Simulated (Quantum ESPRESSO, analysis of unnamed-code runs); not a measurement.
# Calculated records

```xyz
23
Lattice="4.473 4.473 0.000 -4.473 4.473 0.000 0.000 0.000 6.013" Properties=species:S:1:pos:R:3 pbc="T T T" subject="MgH2 (P4_2/mnm):V_H, the line between charges +1/0 (Quantum ESPRESSO)" method="Quantum ESPRESSO plane-wave DFT, PBEsol, GBRV 1.5 PBEsol potentials; relaxation of all atoms of a defect supercell at fixed charge in a uniform background (and 2 further levels or steps)" program="Quantum ESPRESSO 7.5 and analysis of the unnamed code runs 0.2.0" settings_of_one_run="cutoff 612.256 eV, 56 bands, potential files H: h_pbesol_v1.4.uspp.F.UPF, Mg: mg_pbesol_v1.4.uspp.F.UPF, valence H: 1.0, Mg: 10.0 e, potential kinds H: us, Mg: us" cost="10 runs, 6 min in all on 4 MPI ranks of Arm Neoverse V1, shared host (the runs of this entry)" notes="These are differences at fixed charge from uncorrected cell energies; ions beyond the cell can’t answer, so in an ionic host they are too small. No level is placed here, since that needs the host’s edges and a correction. Limits: one start from small random displacements, which can miss a deeper distorted minimum; one cell of 23 atoms at the zone centre, images 6.0 Å apart; that one point can miss the host’s band edges, so a level near an edge may be bound by the sampling alone; PBEsol makes the gap too small and tends to spread out bound carriers." delta_q="2.07 amu½ Å" relaxation_energy_of_charge_plus_1="0.55 eV" relaxation_energy_of_charge_0="0.51 eV" huang_rhys_factor_of_charge_0="16.1"
Mg   -2.288    2.287    1.503
Mg    2.255    2.202    1.499
Mg   -0.047    0.036   -0.006
Mg    0.030    4.437    0.007
H    -1.397    3.109   -0.002
H     3.094    3.073    0.002
H    -0.905    0.897    1.502
H     1.395    1.361   -0.001
H     1.353    5.870    0.002
H    -3.675    3.670    1.497
H     0.872    3.585    1.508
Mg   -2.271    2.262    4.509
Mg    2.264    2.199    4.506
Mg   -0.043    0.031    3.004
Mg    0.019    4.447    3.001
H    -1.399    3.110    3.007
H     3.111    3.055    2.996
H    -0.888    0.874    4.502
H    -0.822    5.288    4.516
H     1.412    1.343    2.998
H     1.350    5.871    3.004
H    -3.661    3.650    4.507
H     0.880    3.582    4.505
```

[Logs are printed without paths, hosts, clocks, repeated set-up lines and the standing remarks that a program may print on its own settings, such as how far it seeks lower states.]

[Hosts, paths, dates, database ids (printed as entryN), source tags and the programs' standing remarks are cut or masked in the printed files.]
